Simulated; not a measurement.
Computed results, one entry a study.

## TiSe2 (model structure) sheet: optical absorption

The cell holds 3 atoms: 2 Se and 1 Ti. Its edges and angles: a = 3.540 Å, b = 3.540 Å, c = 18.100 Å, α = 90.0°, β = 90.0°, γ = 60.0°. All S replaced by Se in a single layer of TiS2. Vacuum lies along c.

```
Se Ti
1.0
     3.53970   -0.00009    0.00000
     1.76991    3.06544    0.00000
     0.00000    0.00000   18.10000
Se Ti
2 1
Direct
  0.33294 0.33294 0.58555
  0.66627 0.66627 0.41445
  0.99962 0.99962 0.50000
```

- method: DFT, PBE, plane-wave PAW, default files, scalar-relativistic, independent-particle optical response without local fields (and 2 further levels or steps)
- program: unnamed code
- settings of one run: response mesh 21×21×1, line width 0.1 eV, carrier damping 0.03 eV, cutoff 420 eV, Fermi-Dirac occupations, smearing width 0.05 eV, geometry relaxed
- cost: 3 runs, 65 s in all on 4 threads of Intel Xeon 6975P-C (Granite Rapids), shared host (the runs of this entry)
- notes: Values taken over the cell’s volume include its vacuum. The program’s warnings: optics band completion and optics on partly filled bands. The Fermi-Dirac width of 0.05 eV acts as an electron temperature of 580 K in the carriers’ term. The carriers’ damping of 0.03 eV is typed, not computed; it shapes the response at the lowest energies. The run has no spin polarisation; magnetic order or correlation, untested here, could change the spectrum.
- gap on the path: 0 eV
- strongest absorbance peak: 1.17 eV
- peak absorbance: 18.6 %

At this level (PBE, independent particles) the TiSe2 sheet is metallic or nearly so and absorbs 3.2 % of green light at normal incidence. In the base run the highest peak of the absorbance, the carriers’ rise at the lowest energies apart, is 18.6 % of normally incident light, at 1.17 eV (E ∥ x, up to 12 eV).

[Logs are printed without paths, hosts, clocks, repeated set-up lines and the standing remarks that a program may print on its own settings, such as how far it seeks lower states.]

[Hosts, paths, dates, database ids (printed as entryN), source tags and the programs' standing remarks are cut or masked in the printed files.]
